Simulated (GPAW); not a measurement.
Consider Cu2Se (Fm-3m).

```xyz
3
Lattice="0.0000 2.9010 2.9010 2.9010 0.0000 2.9010 2.9010 2.9010 0.0000" Properties=species:S:1:pos:R:3 pbc="T T T"
Se    0.0000    0.0000    0.0000
Cu    1.4505    1.4505    1.4505
Cu    4.3515    4.3515    4.3515
```

Absorber: atom 1, with 8 Cu at 2.51 Å (cubic, site symmetry m-3m). Method: GPAW, LDA, excited-electron core hole (neutral cell), 12-atom cell with 5.8 Å between holes, 5×5×5 k points, dipole transitions, Gaussian full width 2.33 eV up to 4 eV, rising linearly to 3.5 eV at 25 eV.

Predict the near-edge structure at the Se K edge.

Main maxima up to 30 eV above the zero (height): 4.2 eV (1.95), 13.2 eV (0.98) and 23.8 eV (0.84). A K edge sees empty p states on the absorber. 

The Se K spectrum (energy from the lowest empty level; intensity scaled to a mean of 1 over the first 20 eV):

| E (eV) | intensity |
| --- | --- |
| -2.00 | 0.02 |
| -1.25 | 0.09 |
| -0.50 | 0.27 |
| 0.25 | 0.53 |
| 1.00 | 0.81 |
| 1.75 | 1.10 |
| 2.50 | 1.46 |
| 3.25 | 1.80 |
| 4.00 | 1.95 |
| 4.75 | 1.89 |
| 5.50 | 1.68 |
| 6.25 | 1.37 |
| 7.00 | 1.07 |
| 7.75 | 0.84 |
| 8.50 | 0.69 |
| 9.25 | 0.59 |
| 10.00 | 0.57 |
| 10.75 | 0.67 |
| 11.50 | 0.82 |
| 12.25 | 0.94 |
| 13.00 | 0.98 |
| 13.75 | 0.96 |
| 14.50 | 0.89 |
| 15.25 | 0.80 |
| 16.00 | 0.73 |
| 16.75 | 0.71 |
| 17.50 | 0.71 |
| 18.25 | 0.72 |
| 19.00 | 0.73 |
| 19.75 | 0.74 |
| 20.50 | 0.76 |
| 21.25 | 0.78 |
| 22.00 | 0.80 |
| 22.75 | 0.82 |
| 23.50 | 0.84 |
| 24.25 | 0.83 |
| 25.00 | 0.80 |
| 25.75 | 0.74 |
| 26.50 | 0.69 |
| 27.25 | 0.68 |
| 28.00 | 0.72 |
| 28.75 | 0.79 |
| 29.50 | 0.86 |
| 30.25 | 0.91 |
| 31.00 | 0.92 |

The script folds with a Gaussian, whereas the core hole's own line is a Lorentzian, so the onset is too steep and the first peak too high. The unit cell's mesh shows no gap over 0.35 eV. That is right for a metallic compound; for a small-gap or correlated insulator it would be the fault of the functional or of the assumed magnetic order, and the hole would be screened too well. The holes are only 5.8 Å apart, so the shape is probably not converged with cell size; no larger cell was run here. The structure is a computed Materials Project entry and may be a hypothetical form.

Run times and hardware (GPAW, LDA, Cu2Se, cutoff 430 eV), all on 4 MPI ranks of Intel Xeon 6975P-C (Granite Rapids), shared host:

| run | atoms | k-mesh | spectrum's k-mesh | empty bands | core hole | wall time |
| --- | --- | --- | --- | --- | --- | --- |
| SCF | 3 | 7×7×7 | – | – | – | 4.6 s |
| core-level spectrum | 12 | 4×4×4 | 5×5×5 | 119 | XCH | 35 s |

[Banner, clock and machine lines of the logs are left out without a mark of their own.]

[Logs are printed without paths, hosts, clocks, repeated set-up lines and the standing remarks that a program may print on its own settings, such as how far it seeks lower states.]

[Hosts, paths, dates, database ids (printed as entryN), source tags and the programs' standing remarks are cut or masked in the printed files.]

[Lists of maxima count a maximum above −3 eV only where it reaches 4 % of the highest in the window and stands out from its surroundings by 2 % of it (1.5 % where it reaches 55 %); shoulders and weaker maxima are passed over, and of the rest the first, up to two pre-edge ones and the few strongest are named.]
